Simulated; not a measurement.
## I_i (8-fold void) in NaI (Fm-3m), charge +1

How does the lattice of NaI (Fm-3m) respond to I_i (8-fold void) at charge +1, and which states lie at the filling edge? The model is a cell of 54 host atoms with 1 I put in.

Calculated with an electronic-structure code; plane-wave PAW DFT, PBEsol; relaxation and single points of a defect supercell at fixed charge in a uniform background.

## 1. Set-up

The cell holds 55 atoms: 27 Na and 28 I. Its edges and angles: a = 13.582 Å, b = 13.582 Å, c = 13.582 Å, α = 60.0°, β = 60.0°, γ = 60.0°. It derives from NaI (space group Fm-3m). Nearest the centre at fractional (0.750, 0.083, 0.750): I55 at 0.00 Å, I54 at 2.77 Å, Na41 at 2.77 Å, Na5 at 2.77 Å, I24 at 2.77 Å, Na37 at 2.77 Å, I40 at 2.77 Å, Na47 at 2.77 Å. The cell carries charge +1.

Known beforehand: the electronic dielectric constant, 3.48, and the static one, 7.34, from a response run on this crystal (DFPT, PBEsol) at that run's own cell.

The cell's shortest repeat is 13.6 Å.

Spin is on, and the cell's moment is fixed at 2 μB.

## 2. Relaxation, PBEsol

Random displacements of about 0.05 Å break the site symmetry at the start, so that the relaxation can reach a distorted minimum if there is one. Forces are taken at one point at (¼, ¼, ¼). The cell holds 1 electron fewer than the neutral one, with a uniform background that keeps it neutral on the whole. The moment is locked at 2 μB to get this spin state; other moments, where tried, are runs of their own.

File qp1_M2.relax/input.yaml:

```yaml
crystal:
  lattice:
    - [0.0, 9.60390783, 9.60390783]
    - [9.60390783, 0.0, 9.60390783]
    - [9.60390783, 9.60390783, 0.0]
  atoms:
    - { symbol: Na, position: [0.0, 0.0, 0.0] }
    - { symbol: I, position: [0.16666667, 0.16666667, 0.16666667] }
    - { symbol: Na, position: [0.0, 0.0, 0.33333333] }
    - { symbol: I, position: [0.16666667, 0.16666667, 0.5] }
    - { symbol: Na, position: [0.0, 0.0, 0.66666667] }
    - { symbol: I, position: [0.16666667, 0.16666667, 0.83333333] }
    - { symbol: Na, position: [0.0, 0.33333333, 0.0] }
    - { symbol: I, position: [0.16666667, 0.5, 0.16666667] }
    - { symbol: Na, position: [0.0, 0.33333333, 0.33333333] }
    - { symbol: I, position: [0.16666667, 0.5, 0.5] }
    - { symbol: Na, position: [0.0, 0.33333333, 0.66666667] }
    - { symbol: I, position: [0.16666667, 0.5, 0.83333333] }
    - { symbol: Na, position: [0.0, 0.66666667, 0.0] }
    - { symbol: I, position: [0.16666667, 0.83333333, 0.16666667] }
    - { symbol: Na, position: [0.0, 0.66666667, 0.33333333] }
    - { symbol: I, position: [0.16666667, 0.83333333, 0.5] }
    - { symbol: Na, position: [0.0, 0.66666667, 0.66666667] }
    - { symbol: I, position: [0.16666667, 0.83333333, 0.83333333] }
    - { symbol: Na, position: [0.33333333, 0.0, 0.0] }
    - { symbol: I, position: [0.5, 0.16666667, 0.16666667] }
    - { symbol: Na, position: [0.33333333, 0.0, 0.33333333] }
    - { symbol: I, position: [0.5, 0.16666667, 0.5] }
    - { symbol: Na, position: [0.33333333, 0.0, 0.66666667] }
    - { symbol: I, position: [0.5, 0.16666667, 0.83333333] }
    - { symbol: Na, position: [0.33333333, 0.33333333, 0.0] }
    - { symbol: I, position: [0.5, 0.5, 0.16666667] }
    - { symbol: Na, position: [0.33333333, 0.33333333, 0.33333333] }
    - { symbol: I, position: [0.5, 0.5, 0.5] }
    - { symbol: Na, position: [0.33333333, 0.33333333, 0.66666667] }
    - { symbol: I, position: [0.5, 0.5, 0.83333333] }
    - { symbol: Na, position: [0.33333333, 0.66666667, 0.0] }
    - { symbol: I, position: [0.5, 0.83333333, 0.16666667] }
    - { symbol: Na, position: [0.33333333, 0.66666667, 0.33333333] }
    - { symbol: I, position: [0.5, 0.83333333, 0.5] }
    - { symbol: Na, position: [0.33333333, 0.66666667, 0.66666667] }
    - { symbol: I, position: [0.5, 0.83333333, 0.83333333] }
    - { symbol: Na, position: [0.66666667, 0.0, 0.0] }
    - { symbol: I, position: [0.83333333, 0.16666667, 0.16666667] }
    - { symbol: Na, position: [0.66666667, 0.0, 0.33333333] }
    - { symbol: I, position: [0.83333333, 0.16666667, 0.5] }
    - { symbol: Na, position: [0.66666667, 0.0, 0.66666667] }
    - { symbol: I, position: [0.83333333, 0.16666667, 0.83333333] }
    - { symbol: Na, position: [0.66666667, 0.33333333, 0.0] }
    - { symbol: I, position: [0.83333333, 0.5, 0.16666667] }
    - { symbol: Na, position: [0.66666667, 0.33333333, 0.33333333] }
    - { symbol: I, position: [0.83333333, 0.5, 0.5] }
    - { symbol: Na, position: [0.66666667, 0.33333333, 0.66666667] }
    - { symbol: I, position: [0.83333333, 0.5, 0.83333333] }
    - { symbol: Na, position: [0.66666667, 0.66666667, 0.0] }
    - { symbol: I, position: [0.83333333, 0.83333333, 0.16666667] }
    - { symbol: Na, position: [0.66666667, 0.66666667, 0.33333333] }
    - { symbol: I, position: [0.83333333, 0.83333333, 0.5] }
    - { symbol: Na, position: [0.66666667, 0.66666667, 0.66666667] }
    - { symbol: I, position: [0.83333333, 0.83333333, 0.83333333] }
    - { symbol: I, position: [0.75, 0.083333, 0.75] }
  host:
    repeats: [3, 3, 3]
    atoms:
      - { symbol: Na, position: [0.0, 0.0, 0.0] }
      - { symbol: I, position: [0.5, 0.5, 0.5] }
total_charge: 1
basis:
  ecutwfc: 420
  xc_grid: 2
hamiltonian:
  xc: pbesol
  pseudopotentials: { kind: paw, paw: { folder: soft_1 }, xc_functional: pbe }
kpoints:
  mp_grid: { grid: [1, 1, 1], shift: [0.25, 0.25, 0.25] }
magnetization:
  spin_polarized: true
  initial_magnetization: 2
  spin_locking: { lock_magnetization: hard }
scf:
  occupations: { method: fixed }
  max_iter: 80
output:
  forces: true
  charged_corrections:
    epsilon: 3.48
    static_epsilon: 7.34
    defect_position: [0.75, 0.083333, 0.75]
relax:
  f_tol: 0.02
  max_steps: 80
  random_displacement: { amplitude: 0.05, seed: 9229 }
checkpoint:
  write: "../qp1_M2.relax.run"
  compress: false
  write_wavefunctions: true
  write_every: 100000
```

Run with:

```console
> dft run input.yaml --threads 4 --pin off --max-ram 15073MiB --backend cpu --events-out ev --progress --plain --runs-dir out
```

Numbers of over 12 decimals in the logs are rounded to 6 here.

Log:

```text
[... repeated set-up lines and file paths are left out, and long positions are rounded to six places ...]
Engine: dft, aarch64-unknown-linux-gnu
Pseudopotentials: kind: paw
Pseudopotential: Na, paw, valence charge 9, recommended cutoff 420 eV (normal), soft_1/Na.paw
Pseudopotential: I, paw, valence charge 17, recommended cutoff 420 eV (normal), soft_1/I.paw
Functional definition: PBEsol
  exchange = pbesol_x
  correlation = pbesol_c
Crystal: 55 atoms, lattice volume = 1771.634 Å³
Basis set: ecut = 420 eV, 34621 PW (Γ), exchange–correlation on 192×192×192 points (8 copies of the dense FFT grid, shifted against one another)
Bands: 432, of which v1, the nominal top of the filled ones, is band 359 counted from 1 (358 counted from 0)
Symmetry: 1 space group operations
k-points: 1
Non-local potential: Na, projectors of the file, l = 0: 3, l = 1: 2, l = 2: 1
Non-local potential: I, projectors of the file, l = 0: 2, l = 1: 2, l = 2: 2, l = 3: 1
PAW form: soft (Blöchl's): semilocal exchange-correlation on the pseudo side does not see the compensation charge
PAW frozen core: Na, regenerated for the run's functional, and the local potential with it (the file was generated under x = pbe(κ = 0.804, μ = 0.219515), c = pbe(β = 0.066725))
PAW frozen core: I, regenerated for the run's functional, and the local potential with it (the file was generated under x = pbe(κ = 0.804, μ = 0.219515), c = pbe(β = 0.066725))
PAW one-centre angular grid: Na, 110 points (default); XC on 64 Gauss nodes
PAW one-centre angular grid: I, 590 points (default); XC on 64 Gauss nodes
Initial density: superposition of atomic densities (chi_scale 0.1, normalization cell, long waves kept (reshape's long-wave potential 0.20 eV rms))
Starting moments: Σ|m| = 2 μB on 55 of 55 sites
Initial wavefunctions: pseudopotential atomic-orbital guess
Functional: x = pbesol(κ = 0.804, μ = 0.123457), c = pbesol(β = 0.046)
SCF iter   1: F=—  HF=-248055.118527 eV  |F-HF|=—  |Δ(HF+E_count)|=         —  Δρ=3.36e-2 (↑2.97e-2 ↓3.36e-2)  dr2=7.65e1  dr2_m=1.81e-1  M=2.000 μB ∫|m|=2.029 μB  β_m=0.30  ethr=3.10e-3  ⟨swp⟩=4.0  Hψ=2486  notcnv=0  defer=136
preconditioner: auto → Resta (q_TF=auto, 2.347 Å⁻¹)  ε∞=3.7  [insulator: Δε(μ)=0.030 eV  Ē_g=6.975 eV  n_scr=386 (ndim 8)  ℏωp=11.4 eV  f_vac=0.005  ε∞_Penn≈3.7]
spin=Collinear: Resta preconditioning applied to the charge; magnetization (m = ρ↑ − ρ↓) channel mixes plain (no charge-response kernel on spin).
SCF iter   2: F=—  HF=-248034.299246 eV  |F-HF|=—  |Δ(HF+E_count)|=    2.08e1  Δρ=2.05e-2 (↑1.76e-2 ↓2.05e-2)  dr2=3.06e1  dr2_m=1.24e-1  M=2.000 μB ∫|m|=2.037 μB  β_m=0.53  ethr=3.10e-3  ⟨swp⟩=3.0  Hψ=1356  notcnv=0  defer=140
SCF iter   3: F=—  HF=-248021.347149 eV  |F-HF|=—  |Δ(HF+E_count)|=    1.30e1  Δρ=6.83e-3 (↑3.88e-3 ↓6.83e-3)  dr2=2.95e0  dr2_m=1.21e-1  M=2.000 μB ∫|m|=2.038 μB  β_m=0.57  ethr=3.10e-3  ⟨swp⟩=4.0  Hψ=1374  notcnv=0  defer=141
SCF iter   4: F=—  HF=-248020.650518 eV  |F-HF|=—  |Δ(HF+E_count)|=   6.97e-1  Δρ=3.71e-3 (↑2.24e-3 ↓3.71e-3)  dr2=8.34e-1  dr2_m=3.66e-2  M=2.000 μB ∫|m|=2.039 μB  β_m=0.78  ethr=4.10e-4  ⟨swp⟩=3.5  Hψ=1605  notcnv=0  defer=142
SCF iter   5: F=—  HF=-248020.544528 eV  |F-HF|=—  |Δ(HF+E_count)|=   1.06e-1  Δρ=4.64e-3 (↑6.25e-4 ↓4.64e-3)  dr2=7.06e-1  dr2_m=8.21e-2  M=2.000 μB ∫|m|=2.041 μB  β_m=0.77  ethr=1.16e-4  ⟨swp⟩=5.5  Hψ=1532  notcnv=0  defer=142
SCF iter   6: F=—  HF=-248020.490181 eV  |F-HF|=—  |Δ(HF+E_count)|=   5.43e-2  Δρ=3.17e-3 (↑3.23e-4 ↓3.17e-3)  dr2=3.60e-1  dr2_m=3.97e-2  M=2.000 μB ∫|m|=2.042 μB  β_m=0.89  ethr=9.83e-5  ⟨swp⟩=4.5  Hψ=1170  notcnv=0  defer=142
SCF iter   7: F=—  HF=-248020.498366 eV  |F-HF|=—  |Δ(HF+E_count)|=   8.19e-3  Δρ=3.22e-3 (↑1.49e-4 ↓3.22e-3)  dr2=3.62e-1  dr2_m=4.13e-2  M=2.000 μB ∫|m|=2.042 μB  β_m=0.82  ethr=5.02e-5  ⟨swp⟩=5.5  Hψ=1824  notcnv=0  defer=142
SCF iter   8: F=—  HF=-248020.482587 eV  |F-HF|=—  |Δ(HF+E_count)|=   1.58e-2  Δρ=2.81e-3 (↑1.38e-4 ↓2.81e-3)  dr2=2.65e-1  dr2_m=3.13e-2  M=2.000 μB ∫|m|=2.044 μB  β_m=0.91  ethr=5.02e-5  ⟨swp⟩=3.5  Hψ=742  notcnv=0  defer=142
SCF iter   9: F=—  HF=-248020.474707 eV  |F-HF|=—  |Δ(HF+E_count)|=   7.88e-3  Δρ=2.48e-3 (↑4.82e-5 ↓2.48e-3)  dr2=2.17e-1  dr2_m=2.50e-2  M=2.000 μB ∫|m|=2.046 μB  β_m=0.96  ethr=3.69e-5  ⟨swp⟩=4.0  Hψ=859  notcnv=0  defer=142
SCF iter  10: F=—  HF=-248020.472291 eV  |F-HF|=—  |Δ(HF+E_count)|=   2.42e-3  Δρ=2.29e-3 (↑5.11e-5 ↓2.29e-3)  dr2=1.84e-1  dr2_m=2.10e-2  M=2.000 μB ∫|m|=2.046 μB  β_m=0.98  ethr=3.02e-5  ⟨swp⟩=2.0  Hψ=848  notcnv=0  defer=141
SCF iter  11: F=—  HF=-248020.478322 eV  |F-HF|=—  |Δ(HF+E_count)|=   6.03e-3  Δρ=2.83e-3 (↑4.04e-5 ↓2.83e-3)  dr2=2.67e-1  dr2_m=3.23e-2  M=2.000 μB ∫|m|=2.043 μB  β_m=0.61  ethr=2.56e-5  ⟨swp⟩=3.0  Hψ=856  notcnv=0  defer=142
SCF iter  12: F=—  HF=-248020.473729 eV  |F-HF|=—  |Δ(HF+E_count)|=   4.59e-3  Δρ=2.52e-3 (↑2.33e-5 ↓2.52e-3)  dr2=2.16e-1  dr2_m=2.55e-2  M=2.000 μB ∫|m|=2.044 μB  β_m=0.81  ethr=2.56e-5  ⟨swp⟩=2.0  Hψ=734  notcnv=0  defer=142
SCF iter  13: F=—  HF=-248020.471241 eV  |F-HF|=—  |Δ(HF+E_count)|=   2.49e-3  Δρ=2.01e-3 (↑1.73e-5 ↓2.01e-3)  dr2=1.33e-1  dr2_m=1.65e-2  M=2.000 μB ∫|m|=2.047 μB  β_m=0.47  ethr=2.56e-5  ⟨swp⟩=2.5  Hψ=738  notcnv=0  defer=142
SCF iter  14: F=—  HF=-248020.472966 eV  |F-HF|=—  |Δ(HF+E_count)|=   1.73e-3  Δρ=2.39e-3 (↑4.78e-5 ↓2.39e-3)  dr2=1.94e-1  dr2_m=2.30e-2  M=2.000 μB ∫|m|=2.047 μB  β_m=0.61  ethr=1.86e-5  ⟨swp⟩=2.5  Hψ=737  notcnv=0  defer=141
SCF iter  15: F=—  HF=-248020.470673 eV  |F-HF|=—  |Δ(HF+E_count)|=   2.29e-3  Δρ=1.49e-3 (↑1.71e-5 ↓1.49e-3)  dr2=6.42e-2  dr2_m=8.92e-3  M=2.000 μB ∫|m|=2.048 μB  β_m=0.42  ethr=1.86e-5  ⟨swp⟩=1.0  Hψ=732  notcnv=0  defer=141
SCF iter  16: F=—  HF=-248020.470405 eV  |F-HF|=—  |Δ(HF+E_count)|=   2.68e-4  Δρ=1.44e-3 (↑1.13e-5 ↓1.44e-3)  dr2=6.27e-2  dr2_m=8.35e-3  M=2.000 μB ∫|m|=2.046 μB  β_m=0.34  ethr=8.95e-6  ⟨swp⟩=1.0  Hψ=732  notcnv=0  defer=141
SCF iter  17: F=—  HF=-248020.471416 eV  |F-HF|=—  |Δ(HF+E_count)|=   1.01e-3  Δρ=2.45e-3 (↑1.08e-5 ↓2.45e-3)  dr2=2.03e-1  dr2_m=2.45e-2  M=2.000 μB ∫|m|=2.044 μB  β_m=0.34  ethr=8.73e-6  ⟨swp⟩=1.5  Hψ=733  notcnv=0  defer=141  recentre
SCF iter  18: F=—  HF=-248020.470519 eV  |F-HF|=—  |Δ(HF+E_count)|=   8.97e-4  Δρ=1.88e-3 (↑8.42e-6 ↓1.88e-3)  dr2=1.19e-1  dr2_m=1.44e-2  M=2.000 μB ∫|m|=2.043 μB  β_m=0.38  ethr=8.73e-6  ⟨swp⟩=1.0  Hψ=732  notcnv=0  defer=141
[...]
relax step   7: F+E_penalty+E_count = -248024.80511296 eV  Δ(F+E_penalty+E_count) = -4.313e-2 eV  max|allowed force component| = 1.591e-1 eV/Å  Δτ_max = 0.0962 Å  (6 SCF iters, dr2 threshold 1.13e-5 eV, accepted)
relax step   8: F+E_penalty+E_count = -248024.86890446 eV  Δ(F+E_penalty+E_count) = -6.379e-2 eV  max|allowed force component| = 1.163e-1 eV/Å  Δτ_max = 0.2000 Å  (6 SCF iters, dr2 threshold 2.53e-5 eV, accepted)
relax step   9: F+E_penalty+E_count = -248024.93131744 eV  Δ(F+E_penalty+E_count) = -6.241e-2 eV  max|allowed force component| = 1.242e-1 eV/Å  Δτ_max = 0.1954 Å  (6 SCF iters, dr2 threshold 7.24e-6 eV, accepted)
relax step  10: F+E_penalty+E_count = -248024.96867115 eV  Δ(F+E_penalty+E_count) = -3.735e-2 eV  max|allowed force component| = 4.299e-2 eV/Å  Δτ_max = 0.2000 Å  (6 SCF iters, dr2 threshold 8.25e-6 eV, accepted)
relax step  11: F+E_penalty+E_count = -248024.97525059 eV  Δ(F+E_penalty+E_count) = -6.579e-3 eV  max|allowed force component| = 2.892e-2 eV/Å  Δτ_max = 0.1085 Å  (8 SCF iters, accepted)
relax step  12: F+E_penalty+E_count = -248024.97828574 eV  Δ(F+E_penalty+E_count) = -3.035e-3 eV  max|allowed force component| = 6.136e-3 eV/Å  Δτ_max = 0.0313 Å  (6 SCF iters, accepted)
relax step  13: F+E_penalty+E_count = -248024.97874374 eV  Δ(F+E_penalty+E_count) = -4.580e-4 eV  max|allowed force component| = 5.809e-3 eV/Å  Δτ_max = 0.0245 Å  (6 SCF iters, accepted)
SCF iter   1: F=—  HF=-248024.982797 eV  |F-HF|=—  |Δ(HF+E_count)|=         —  Δρ=4.16e-4 (↑3.33e-4 ↓4.16e-4)  dr2=6.60e-3  dr2_m=1.62e-4  M=2.000 μB ∫|m|=2.114 μB  β_m=0.30  ethr=9.19e-6  ⟨swp⟩=6.0  Hψ=1751  notcnv=0  defer=142
SCF iter   2: F=—  HF=-248024.981454 eV  |F-HF|=—  |Δ(HF+E_count)|=   1.34e-3  Δρ=2.93e-4 (↑2.38e-4 ↓2.93e-4)  dr2=3.02e-3  dr2_m=8.46e-5  M=2.000 μB ∫|m|=2.114 μB  β_m=0.62  ethr=9.19e-7  ⟨swp⟩=2.0  Hψ=1049  notcnv=0  defer=142
SCF iter   3: F=—  HF=-248024.980363 eV  |F-HF|=—  |Δ(HF+E_count)|=   1.09e-3  Δρ=2.68e-5 (↑2.35e-5 ↓2.68e-5)  dr2=3.76e-5  dr2_m=1.81e-6  M=2.000 μB ∫|m|=2.114 μB  β_m=0.67  ethr=4.21e-7  ⟨swp⟩=2.0  Hψ=1436  notcnv=0  defer=142
SCF iter   4: F=—  HF=-248024.978914 eV  |F-HF|=—  |Δ(HF+E_count)|=   1.45e-3  Δρ=7.47e-6 (↑7.47e-6 ↓7.47e-6)  dr2=3.94e-6  dr2_m=1.43e-7  M=2.000 μB ∫|m|=2.114 μB  β_m=0.80  ethr=5.24e-9  ⟨swp⟩=2.5  Hψ=1407  notcnv=0  defer=141
SCF iter   5: F=—  HF=-248024.978915 eV  |F-HF|=—  |Δ(HF+E_count)|=   9.88e-7  Δρ=2.37e-6 (↑1.86e-6 ↓2.37e-6)  dr2=6.96e-7  dr2_m=1.10e-8  M=2.000 μB ∫|m|=2.114 μB  β_m=0.78  ethr=5.49e-10  ⟨swp⟩=2.5  Hψ=1393  notcnv=0  defer=141
SCF iter   6: F=-248024.978915 eV  HF=-248024.978915 eV  |F-HF|=1.26e-8  |Δ(HF+E_count)|=   1.15e-8  Δρ=6.26e-7 (↑5.78e-7 ↓6.26e-7)  dr2=3.45e-8  dr2_m=2.86e-10  M=2.000 μB ∫|m|=2.114 μB  ethr=1.39e-11  ⟨swp⟩=3.0  Hψ=2985  notcnv=0
SCF 14 converged in 6 iterations: F = -248024.978915 eV  dr2 = 3.45e-8
relax step  14: F+E_penalty+E_count = -248024.97891498 eV  Δ(F+E_penalty+E_count) = -1.712e-4 eV  max|allowed force component| = 5.661e-3 eV/Å  Δτ_max = 0.0229 Å  (6 SCF iters, accepted)
NSCF: frozen V_eff on 1 k-points
the band table was solved once a step of the walk had ended and its energy, with any forces and stress, was formed, with the checks that follow a solve (3910 applications of the Hamiltonian). They found nothing against the state; [...]
SCF converged after 6 iterations
Stability checked in part: among states of this total moment the steps that led to this state did not find it unstable. No probe was made; neither looks for a lower state of another moment (fixed_total_moment; see scf.lower_state_search)
Magnetization: 2.0000 μB (360.0000 up, 358.0000 down)
Absolute magnetization: 2.0669 μB (∫|ρ↑−ρ↓|, with the PAW one-centre terms)
Spin contamination: 0.0023 ħ² per cell (⟨S²⟩ above its minimum at these occupations)
Per-site moments (μB) at R_I (Å): [(0.000121074, 1.302856), (0.058604, 1.319752), (0.000692892, 1.274743), [... 52 left out ...]
Free energy (F): -248024.978915 eV
Harris-Foulkes:  -248024.978915 eV  (|F-HF|=1.26e-8)
Internal energy: -248024.978915 eV  (E = F + TS)
E sigma→0 (E₀):  -248024.978915 eV
Fermi energy:    4.036153 (↑ 4.036153, ↓ 3.492052) eV
--- Per-component energies (eV) ---
  E_band       = -16632.742626
  E_kinetic    = 7536.206764
  E_local      = -100016.521885  (includes V_loc(G=0)·N_el)
  E_nonlocal   = 10846.463491
  E_hartree    = 40642.067115
  E_xc         = -3985.021310
  E_vxc        = -4378.269901  (∫ρ·V_xc dr)
  E_paw        = -139392.429361  (= ΣΔE_a)
  E_vpaw       = -11904.682614  (= ΣTr[D̂ρ^β])
  E_aug_tail   = -0.068701  (compensation charges beyond the density's cutoff)
  E_ewald      = -63668.691564
  E_core_change = 13.016537  (= ΣΔE_core)
  E_smearing   = -0.000000  (= −TS)
  E_closure    = -0.000000  (closes the sum)
  E_deformation_potential = 10.767035  (in the stress; not in F)
  Σ components = -248024.978915   (vs F -248024.978915, Δ=0.00e0)
--- Forces (eV/Å), atoms counted from 1 ---
  atom   1  Na     0.00012115     0.00034619    -0.00021180
  atom   2  I     -0.00062735     0.00050166     0.00014704
  [... 2 atoms left out ...]
  atom   5  Na     0.00280034    -0.00183831     0.00176089
  [... 18 atoms left out ...]
  atom  24  I     -0.00022759    -0.00078748     0.00095151
  [... 12 atoms left out ...]
  atom  37  Na     0.00156207    -0.00153030     0.00403830
  [... 2 atoms left out ...]
  atom  40  I      0.00356590     0.00193323    -0.00201405
  atom  41  Na    -0.00107027     0.00029325    -0.00192812
  atom  42  I     -0.00198355    -0.00005685    -0.00291892
  [... 4 atoms left out ...]
  atom  47  Na    -0.00027684     0.00170686     0.00176049
  [... 4 atoms left out ...]
  atom  52  I     -0.00265603    -0.00145997     0.00114113
  [... 1 atom left out ...]
  atom  54  I      0.00145202     0.00355323     0.00220051
  atom  55  I      0.00133926    -0.00230369     0.00318267
  max |Σ_I F_I| component: 5.39e-5 eV/Å
--- Charged-cell corrections in eV (Makov–Payne, q = +1.000 e, ε = 7.340) ---
  F (periodic)     = -248024.978915  (uncorrected; the corrections below are reported, never added to it)
  E_corr1          = +0.234139  (monopole, q²α_M/2εL)
  F Makov-Payne    = -248024.744776  (F + E_corr1; no measured alignment; for a localised charge, not one spread in a band: unchecked)
  no potential alignment in this run, which stands beside a crystal: run the host's input off dft write-host-input, and read the two finished runs by dft place-levels (neither reads a slab, a wire or a sheet, whose cell leaves a vacuum)
--- Band table (eV) ---
  k-point 0 ↑: bands = ["-46.8074", "-46.8072", "-46.8071", "-46.6668", [... 424 left out ...] "11.4300", "11.4553", "11.4976", "11.4980"]
  k-point 0 ↓: bands = ["-46.8066", "-46.8064", "-46.8064", "-46.6673", [... 424 left out ...] "11.4413", "11.4881", "11.5061", "11.5067"]
--- Relaxed structure (14 steps of the walk, 14 accepted, 0 SCFs on fresh bases) ---
  F+E_penalty+E_count = -248024.97891498 eV   max|allowed force component| = 5.661e-3 eV/Å
  atoms:
    - { symbol: Na, position: [0.002000, 0.001664, 0.001918] }
    - { symbol: I, position: [0.166984, 0.173114, 0.166886] }
    [... 2 atoms left out ...]
    - { symbol: Na, position: [0.011196, 0.001265, 0.667853] }
    [... 18 atoms left out ...]
    - { symbol: I, position: [0.447601, 0.191833, 0.858879] }
    [... 12 atoms left out ...]
    - { symbol: Na, position: [0.667825, 0.001129, 0.011173] }
    [... 2 atoms left out ...]
    - { symbol: I, position: [0.859046, 0.191935, 0.447070] }
    - { symbol: Na, position: [0.635405, -0.030441, 0.635383] }
    - { symbol: I, position: [0.837586, 0.171564, 0.837553] }
    [... 4 atoms left out ...]
    - { symbol: Na, position: [0.667577, 0.344621, 0.667989] }
    [... 4 atoms left out ...]
    - { symbol: I, position: [0.846149, 0.826056, 0.492495] }
    [... 1 atom left out ...]
    - { symbol: I, position: [0.858383, 0.781517, 0.858639] }
    - { symbol: I, position: [0.723245, 0.056881, 0.722859] }
```

It took 22 min on 4 threads of Arm Neoverse V2, shared host; peak memory 7.4 GiB.

[end of part 1 of 2]

[Logs are printed without paths, hosts, clocks, repeated set-up lines and the standing remarks that a program may print on its own settings, such as how far it seeks lower states.]

[Hosts, paths, dates, database ids (printed as entryN), source tags and the programs' standing remarks are cut or masked in the printed files.]

[A defect's name tells the site on which it was built; relaxed atoms can leave that site.]

[For some hosts the program warned that the k-mesh of the response run may be too coarse for force constants and the static dielectric constant; such warnings are not shown here.]
